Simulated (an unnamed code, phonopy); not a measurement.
Records of electronic-structure calculations.

```
! title: KI (Fm-3m): a volume series of phonon spectra
! method: DFT LDA, scalar-relativistic, plane waves, PAW
! program: the unnamed code and phonopy 4.10.0
! settings of one run: cutoff 420 eV, 8×8×8 k-mesh, fixed occupations, search for lower states off, 4×4×4 q-mesh, PAW set soft 2
! cost: 15 runs, 19 min in all on 4 threads of Arm Neoverse V1, shared host (the runs of this entry)
! volume expansion coefficient at 300 K: 122.1 1e-6/K
! isothermal bulk modulus at 300 K: 13.13 GPa
! C_P at 300 K: 26.07 J/mol-atom/K
! Grüneisen parameter at 300 K: 1.608
! mean mode Grüneisen parameter at 300 K: 1.51
CELL_PARAMETERS angstrom
0.00000 3.40872 3.40872
3.40872 0.00000 3.40872
3.40872 3.40872 0.00000
ATOMIC_POSITIONS crystal
K 0.00000 0.00000 0.00000
I 0.50000 0.50000 0.50000
```

[Logs are printed without paths, hosts, clocks, repeated set-up lines and the standing remarks that a program may print on its own settings, such as how far it seeks lower states.]

[Hosts, paths, dates, database ids (printed as entryN), source tags and the programs' standing remarks are cut or masked in the printed files.]

[A step with changed settings may run another functional than the one named; its input shows which.]
